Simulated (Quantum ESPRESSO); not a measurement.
# Angle-resolved view of the (111) face of bcc Li (12-atom slab), part 5 of 8

How far below the vacuum do the levels of the (111) face of bcc Li (12-atom slab) lie, and where along the normal do they sit?

Quantum ESPRESSO 7.5; DFT, LDA, plane waves, ultrasoft GBRV pseudopotentials, scalar-relativistic.

So far. Step 2 (The crystal that the slab is cut from: self-consistent …): The run ends at a pressure of -1.56 GPa. Step 4 (Projected DOS and spectra): At the Fermi level the DOS is 0.51 states/eV a cell, and on the broadened curves Li 2p holds 90 % of the total there.

### Step 6. Self-consistent run

The self-consistent run comes first.

scf.in reads:

```
&control
  calculation = 'scf'
  prefix = 'pes'
  outdir = './tmp'
  pseudo_dir = './pp'
  tprnfor = .true.
/
&system
  ibrav = 0
  nat = 12
  ntyp = 1
  ecutwfc = 40.0
  ecutrho = 200.0
  occupations = 'smearing'
  nbnd = 35
  smearing = 'fd'
  degauss = 0.00367
/
&electrons
  conv_thr = 1.2e-08
  mixing_beta = 0.3
  electron_maxstep = 120
  mixing_mode = 'local-TF'
/
ATOMIC_SPECIES
Li 6.9400 li_lda_v1.4.uspp.F.UPF
CELL_PARAMETERS angstrom
 4.962899560 0.000000000 0.000000000
 2.481449780 4.297995090 0.000000000
 0.000000000 0.000000000 24.143523710
ATOMIC_POSITIONS crystal
Li 0.000000000 0.000000000 0.723893440
Li 0.333333330 0.333333330 0.677872140
Li 0.666666670 0.666666670 0.649132780
Li 0.000000000 0.000000000 0.603535640
Li 0.333333330 0.333333330 0.562939090
Li 0.666666670 0.666666670 0.520979700
Li 0.000000000 0.000000000 0.479020300
Li 0.333333330 0.333333330 0.437060910
Li 0.666666670 0.666666670 0.396464360
Li 0.000000000 0.000000000 0.350867220
Li 0.333333330 0.333333330 0.322127860
Li 0.666666670 0.666666670 0.276106560
K_POINTS automatic
12 12 1 0 0 0
```

The run is started by

```bash
$ OMP_NUM_THREADS=1 mpirun -n 8 pw.x -nk 8 -in scf.in > scf.out
```

The program printed:

```text
[banner, memory and clock lines left out]
Program PWSCF v.7.5 starts

          URL

     Message from routine setup:
     using ibrav=0 with symmetry is DISCOURAGED, use correct ibrav instead

     G-vector sticks info

     bravais-lattice index     =            0
     lattice parameter (alat)  =       9.3785  a.u.
     unit-cell volume          =    3475.3509 (a.u.)^3
     number of atoms/cell      =           12
     number of atomic types    =            1
     number of electrons       =        36.00
     number of Kohn-Sham states=           35
     kinetic-energy cutoff     =      40.0000  Ry
     charge density cutoff     =     200.0000  Ry
     scf convergence threshold =      1.2E-08
     mixing beta               =       0.3000
     number of iterations used =            8  local-TF  mixing
     Exchange-correlation=  SLA  PZ   NOGX NOGC
                           (   1   1   0   0   0   0   0)

     celldm(1)=   9.378521  celldm(2)=   0.000000  celldm(3)=   0.000000
     celldm(4)=   0.000000  celldm(5)=   0.000000  celldm(6)=   0.000000

     crystal axes: (cart. coord. in units of alat)
               a(1) = (   1.000000   0.000000   0.000000 )
               a(2) = (   0.500000   0.866025   0.000000 )
               a(3) = (   0.000000   0.000000   4.864802 )

     reciprocal axes: (cart. coord. in units 2 pi/alat)
               b(1) = (  1.000000 -0.577351  0.000000 )
               b(2) = (  0.000000  1.154701  0.000000 )
               b(3) = (  0.000000  0.000000  0.205558 )

     PseudoPot. # 1 for Li read from file:
     ./pp/li_lda_v1.4.uspp.F.UPF
     Pseudo is Ultrasoft, Zval =  3.0
     Generated by new atomic code, or converted to UPF format
     Using radial grid of  751 points,  5 beta functions with:
                l(1) =   0
                l(2) =   0
                l(3) =   0
                l(4) =   1
                l(5) =   1
     Q(r) pseudized with 10 coefficients,  rinner =    1.150   1.150   1.150

     atomic species   valence    mass     pseudopotential
     Li                3.00     6.94000     Li( 1.00)

     12 Sym. Ops., with inversion, found ( 6 have fractional translation)

   Cartesian axes

     site n.     atom                  positions (alat units)
         1        Li     tau(   1) = (   0.0000000   0.0000000   3.5215983  )
         2        Li     tau(   2) = (   0.5000000   0.2886750   3.2977137  )
         3        Li     tau(   3) = (   1.0000000   0.5773500   3.1579024  )
         4        Li     tau(   4) = (   0.0000000   0.0000000   2.9360814  )
         5        Li     tau(   5) = (   0.5000000   0.2886750   2.7385872  )
         6        Li     tau(   6) = (   1.0000000   0.5773500   2.5344631  )
         7        Li     tau(   7) = (   0.0000000   0.0000000   2.3303389  )
         8        Li     tau(   8) = (   0.5000000   0.2886750   2.1262148  )
         9        Li     tau(   9) = (   1.0000000   0.5773500   1.9287206  )
        10        Li     tau(  10) = (   0.0000000   0.0000000   1.7068996  )
        11        Li     tau(  11) = (   0.5000000   0.2886750   1.5670883  )
        12        Li     tau(  12) = (   1.0000000   0.5773500   1.3432037  )

     number of k points=    19  Fermi-Dirac smearing, width (Ry)=  0.0037
                       cart. coord. in units 2pi/alat
        k(    1) = (   0.0000000   0.0000000   0.0000000), wk =   0.0138889
        k(    2) = (   0.0000000   0.0962251   0.0000000), wk =   0.0833333
        k(    3) = (   0.0000000   0.1924502   0.0000000), wk =   0.0833333
        k(    4) = (   0.0000000   0.2886753   0.0000000), wk =   0.0833333
        k(    5) = (   0.0000000   0.3849004   0.0000000), wk =   0.0833333
        k(    6) = (   0.0000000   0.4811254   0.0000000), wk =   0.0833333
        k(    7) = (   0.0000000  -0.5773505   0.0000000), wk =   0.0416667
        k(    8) = (   0.0833333   0.1443376   0.0000000), wk =   0.0833333
        k(    9) = (   0.0833333   0.2405627   0.0000000), wk =   0.1666667
        k(   10) = (   0.0833333   0.3367878   0.0000000), wk =   0.1666667
        k(   11) = (   0.0833333   0.4330129   0.0000000), wk =   0.1666667
        k(   12) = (   0.0833333  -0.6254631   0.0000000), wk =   0.1666667
        k(   13) = (   0.1666667   0.2886753   0.0000000), wk =   0.0833333
        k(   14) = (   0.1666667   0.3849004   0.0000000), wk =   0.1666667
        k(   15) = (   0.1666667  -0.6735756   0.0000000), wk =   0.1666667
        k(   16) = (   0.1666667  -0.5773505   0.0000000), wk =   0.0833333
        k(   17) = (   0.2500000  -0.7216882   0.0000000), wk =   0.0833333
        k(   18) = (   0.2500000  -0.6254631   0.0000000), wk =   0.1666667
        k(   19) = (   0.3333333  -0.5773505   0.0000000), wk =   0.0277778

     Dense  grid:   165769 G-vectors     FFT dimensions: (  45,  45, 216)

     Smooth grid:   118737 G-vectors     FFT dimensions: (  45,  45, 192)

     Initial potential from superposition of free atoms

     starting charge      30.5910, renormalised to      36.0000

     negative rho (up, down):  1.607E-04 0.000E+00
     Starting wfcs are   60 randomized atomic wfcs

     per-process dynamical memory:   129.7 Mb

     Self-consistent Calculation

     iteration #  1     ecut=    40.00 Ry     beta= 0.30
     Davidson diagonalization with overlap
     ethr =  1.00E-02,  avg # of iterations =  4.3

     negative rho (up, down):  3.259E-05 0.000E+00

     total energy              =    -172.28007178 Ry
     estimated scf accuracy    <       2.26854733 Ry

     iteration #  2     ecut=    40.00 Ry     beta= 0.30
     Davidson diagonalization with overlap
     ethr =  6.30E-03,  avg # of iterations =  1.0

     negative rho (up, down):  9.609E-07 0.000E+00

     total energy              =    -171.32694231 Ry
     estimated scf accuracy    <       1.46346650 Ry

     iteration #  3     ecut=    40.00 Ry     beta= 0.30
     Davidson diagonalization with overlap
     ethr =  4.07E-03,  avg # of iterations =  1.0

     negative rho (up, down):  2.959E-08 0.000E+00

     total energy              =    -171.39035509 Ry
     estimated scf accuracy    <       0.05003959 Ry

     iteration #  4     ecut=    40.00 Ry     beta= 0.30
     Davidson diagonalization with overlap
     ethr =  1.39E-04,  avg # of iterations = 10.8

     total energy              =    -171.41890658 Ry
     estimated scf accuracy    <       0.01794986 Ry

     iteration #  5     ecut=    40.00 Ry     beta= 0.30
     Davidson diagonalization with overlap
     ethr =  4.99E-05,  avg # of iterations =  1.8

     total energy              =    -171.41933543 Ry
[...]
estimated scf accuracy    <       0.00023684 Ry

     iteration #  8     ecut=    40.00 Ry     beta= 0.30
     Davidson diagonalization with overlap
     ethr =  6.58E-07,  avg # of iterations =  2.3

     total energy              =    -171.41941881 Ry
     estimated scf accuracy    <       0.00007489 Ry

     iteration #  9     ecut=    40.00 Ry     beta= 0.30
     Davidson diagonalization with overlap
     ethr =  2.08E-07,  avg # of iterations =  1.6

     total energy              =    -171.41940699 Ry
     estimated scf accuracy    <       0.00003870 Ry

     iteration # 10     ecut=    40.00 Ry     beta= 0.30
     Davidson diagonalization with overlap
     ethr =  1.07E-07,  avg # of iterations =  1.9

     negative rho (up, down):  1.238E-08 0.000E+00

     total energy              =    -171.41941396 Ry
     estimated scf accuracy    <       0.00000901 Ry

     iteration # 11     ecut=    40.00 Ry     beta= 0.30
     Davidson diagonalization with overlap
     ethr =  2.50E-08,  avg # of iterations =  3.8

     negative rho (up, down):  1.608E-07 0.000E+00

     total energy              =    -171.41941632 Ry
     estimated scf accuracy    <       0.00000109 Ry

     iteration # 12     ecut=    40.00 Ry     beta= 0.30
     Davidson diagonalization with overlap
     ethr =  3.02E-09,  avg # of iterations =  3.6

     negative rho (up, down):  1.009E-06 0.000E+00

     total energy              =    -171.41941676 Ry
     estimated scf accuracy    <       0.00000053 Ry

     iteration # 13     ecut=    40.00 Ry     beta= 0.30
     Davidson diagonalization with overlap
     ethr =  1.47E-09,  avg # of iterations =  2.4

     negative rho (up, down):  2.155E-06 0.000E+00

     total energy              =    -171.41941680 Ry
     estimated scf accuracy    <       0.00000008 Ry

     iteration # 14     ecut=    40.00 Ry     beta= 0.30
     Davidson diagonalization with overlap
     ethr =  2.35E-10,  avg # of iterations =  2.6

     negative rho (up, down):  1.097E-06 0.000E+00

     total energy              =    -171.41941681 Ry
     estimated scf accuracy    <       0.00000003 Ry

     iteration # 15     ecut=    40.00 Ry     beta= 0.30
     Davidson diagonalization with overlap
     ethr =  7.29E-11,  avg # of iterations =  2.1

     negative rho (up, down):  1.161E-06 0.000E+00

     End of self-consistent calculation

          k = 0.0000 0.0000 0.0000 ( 14875 PWs)   bands (ev):

   -47.8113 -47.8113 -47.0458 -47.0458 -46.8077 -46.8044 -46.8034 -46.8015
   -46.7880 -46.7790 -46.6636 -46.6636  -4.3899  -3.9880  -3.2283  -2.2893
    -1.3344  -0.2481   0.7288   1.1947   1.1947   1.3086   1.3086   1.6226
     1.6226   1.7363   1.8053   1.8053   1.9068   2.6078   2.6078   2.7127
     2.7127   3.2023   3.4881

          k = 0.0000 0.0962 0.0000 ( 14917 PWs)   bands (ev):

   -47.8113 -47.8113 -47.0458 -47.0458 -46.8075 -46.8044 -46.8034 -46.8015
   -46.7880 -46.7792 -46.6636 -46.6636  -4.3480  -3.9461  -3.1858  -2.2454
    -1.2914  -0.2138   0.5269   0.6497   0.7324   0.9837   1.1009   1.6968
     1.8128   1.8413   1.9608   2.0659   2.0712   2.3057   2.4563   3.0012
     3.1932   3.3023   3.3832

          k = 0.0000 0.1925 0.0000 ( 14901 PWs)   bands (ev):

   -47.8112 -47.8112 -47.0458 -47.0458 -46.8070 -46.8043 -46.8034 -46.8014
   -46.7879 -46.7798 -46.6637 -46.6637  -4.2222  -3.8205  -3.0584  -2.1140
    -1.1641  -0.2622  -0.1126   0.1480   0.1550   0.6143   0.8070   1.1895
     1.5863   1.7971   2.0263   2.1217   2.5055   2.5736   2.7688   2.9466
     3.2300   3.2863   3.5314

          k = 0.0000 0.2887 0.0000 ( 14870 PWs)   bands (ev):

   -47.8112 -47.8112 -47.0457 -47.0457 -46.8064 -46.8042 -46.8035 -46.8013
   -46.7877 -46.7807 -46.6638 -46.6637  -4.0123  -3.6110  -2.8463  -1.8969
    -1.0144  -0.9544  -0.6090  -0.2314  -0.0916   0.2315   0.4261   1.0900
     1.2126   1.5244   1.9890   2.2146   2.4449   2.5695   2.5937   3.0413
     3.2692   3.5879   3.7250

          k = 0.0000 0.3849 0.0000 ( 14838 PWs)   bands (ev):

[...]
3.1297   3.4019   3.7898

          k = 0.0000 0.4811 0.0000 ( 14820 PWs)   bands (ev):

[...]
3.2662   3.5018   3.6645

          k = 0.0000-0.5774 0.0000 ( 14826 PWs)   bands (ev):

[...]
3.1625   3.5889   3.6199

          k = 0.0833 0.1443 0.0000 ( 14919 PWs)   bands (ev):

[...]
2.8597   3.4842   3.5387

          k = 0.0833 0.2406 0.0000 ( 14887 PWs)   bands (ev):

[...]
3.2630   3.4687   3.5377

          k = 0.0833 0.3368 0.0000 ( 14848 PWs)   bands (ev):

[...]
3.3822   3.4742   3.8473

          k = 0.0833 0.4330 0.0000 ( 14817 PWs)   bands (ev):

[...]
3.3148   3.3692   3.6037

          k = 0.0833-0.6255 0.0000 ( 14815 PWs)   bands (ev):

[...]
3.2450   3.4668   3.7329

          k = 0.1667 0.2887 0.0000 ( 14861 PWs)   bands (ev):

[...]
3.2101   3.4340   3.5651

          k = 0.1667 0.3849 0.0000 ( 14840 PWs)   bands (ev):

[...]
3.3844   3.6598   3.9267

          k = 0.1667-0.6736 0.0000 ( 14817 PWs)   bands (ev):

[...]
3.4668   3.6622   3.7242

          k = 0.1667-0.5774 0.0000 ( 14802 PWs)   bands (ev):

[...]
3.4286   3.7901   3.8002

          k = 0.2500-0.7217 0.0000 ( 14825 PWs)   bands (ev):

[...]
3.5267   3.9077   3.9503

          k = 0.2500-0.6255 0.0000 ( 14848 PWs)   bands (ev):

   -47.8112 -47.8112 -47.0456 -47.0456 -46.8046 -46.8040 -46.8039 -46.8010
   -46.7859 -46.7841 -46.6640 -46.6640  -2.8433  -2.4516  -2.3431  -1.9666
    -1.8703  -1.6666  -1.4612  -1.1602  -0.7567  -0.6316  -0.2725   0.2225
     0.3716   1.2651   1.3969   2.5464   2.8202   3.0689   3.3535   3.6178
     3.7951   3.9117   4.0446

          k = 0.3333-0.5774 0.0000 ( 14826 PWs)   bands (ev):

   -47.8112 -47.8112 -47.0456 -47.0456 -46.8045 -46.8040 -46.8040 -46.8010
   -46.7851 -46.7851 -46.6640 -46.6640  -2.3980  -2.3980  -2.3953  -1.9996
    -1.9996  -1.9777  -1.2128  -1.2128  -1.1746  -0.3504  -0.3504  -0.0156
     0.3497   1.3009   1.3009   2.6679   2.6679   3.1239   3.5919   3.5923
     3.6409   4.2634   4.5545

     the Fermi energy is    -1.0751 ev

!    total energy              =    -171.41941681 Ry
     estimated scf accuracy    <          5.2E-09 Ry
     smearing contrib. (-TS)   =      -0.00362341 Ry
     internal energy E=F+TS    =    -171.41579340 Ry

     The total energy is F=E-TS. E is the sum of the following terms:
     one-electron contribution =    -540.46458592 Ry
     hartree contribution      =     252.59905985 Ry
     xc contribution           =     -37.88190681 Ry
     ewald contribution        =     154.33163948 Ry

     convergence has been achieved in  15 iterations

     Forces acting on atoms (cartesian axes, Ry/au):

     atom    1 type  1   force =    -0.00000000   -0.00000000   -0.00181690
     atom    2 type  1   force =     0.00000000   -0.00000000    0.00000491
     atom    3 type  1   force =     0.00000000    0.00000000   -0.00155792
     atom    4 type  1   force =     0.00000000    0.00000000    0.00123453
     atom    5 type  1   force =     0.00000000    0.00000000   -0.00600279
     atom    6 type  1   force =    -0.00000000    0.00000000    0.00213130
     atom    7 type  1   force =     0.00000000    0.00000000   -0.00213130
     atom    8 type  1   force =     0.00000000    0.00000000    0.00600279
     atom    9 type  1   force =    -0.00000000    0.00000000   -0.00123453
     atom   10 type  1   force =    -0.00000000   -0.00000000    0.00155792
     atom   11 type  1   force =     0.00000000   -0.00000000   -0.00000491
     atom   12 type  1   force =     0.00000000    0.00000000    0.00181690

     Total force =     0.009780     Total SCF correction =     0.000033

     XML data file, charge density, pseudopotentials, collected wavefunctions

                                        0.00s GPU  (     200 calls)
```

Elapsed: 2.2 min, on 8 MPI ranks of Arm Neoverse N1, shared host; 18 min of CPU time.

Numbers from this step:

| Property | Result |
| --- | --- |
| free energy | -2332.2800 eV |
| Fermi energy | -1.075 eV |

### Step 7. Planar potential and vacuum level

pp.x writes the bare plus Hartree potential and average.x takes its planar mean, whose flat part in the vacuum is the vacuum level.

pp.in reads:

```
&inputpp
  prefix = 'pes'
  outdir = './tmp'
  filplot = 'v.dat'
  plot_num = 11
/
```

average.in reads:

```
1
v.dat
1.0
400
3
3.779
```

The run is started by

```bash
$ OMP_NUM_THREADS=1 pp.x -in pp.in > pp.out
$ OMP_NUM_THREADS=1 average.x < average.in > average.out
```

The program printed:

```text
[banner, memory and clock lines left out]
Program POST-PROC v.7.5 starts

          URL

     ./tmp/pes.save/

     IMPORTANT: XC functional enforced from input :
     Exchange-correlation= PZ
                           (   1   1   0   0   0   0   0)
     Any further DFT definition will be discarded
     Please, verify this is what you really want

     G-vector sticks info

     negative rho (up, down):  1.161E-06 0.000E+00

     Calling punch_plot, plot_num =  11
     Writing data to file  v.dat
     Message from routine chdens:
     namelist plot not found or invalid, exiting
```

Elapsed: 2.1 s, on 1 MPI rank.

This step gave:

* work function, upper face: 3.005 eV
* work function, lower face: 3.005 eV

From the Fermi level. Table of planar mean, electrostatic potential by z:

z (Å), planar mean, electrostatic potential (eV) and a bar from the least value:
```
        0       3.00 ##############################
        1       3.00 ##############################
        2       3.00 ##############################
        3       3.00 ##############################
        4       2.95 ##############################
        5       2.70 ############################
        6       1.47 ##################
        7      -0.12 ######
        8      -0.84 
        9       0.16 ########
       10      -0.01 #######
       11       0.01 #######
       12       0.03 #######
       13       0.01 #######
       14      -0.03 #######
       15       0.17 ########
       16      -0.89 
       17      -0.08 ######
       18       1.07 ###############
       19       2.62 ###########################
       20       2.94 #############################
       21       2.99 ##############################
       22       3.00 ##############################
       23       3.00 ##############################
       24       3.00 ##############################
```

(Part 5 of 8 ends here.)

[Logs are printed without paths, hosts, clocks, repeated set-up lines and the standing remarks that a program may print on its own settings, such as how far it seeks lower states.]

[Hosts, paths, dates, database ids (printed as entryN), source tags and the programs' standing remarks are cut or masked in the printed files.]

[Maps of the electrostatic potential energy from the unnamed code leave out the sawtooth potential of an applied field or a dipole correction, so their vacuum need not be flat; work functions include it.]
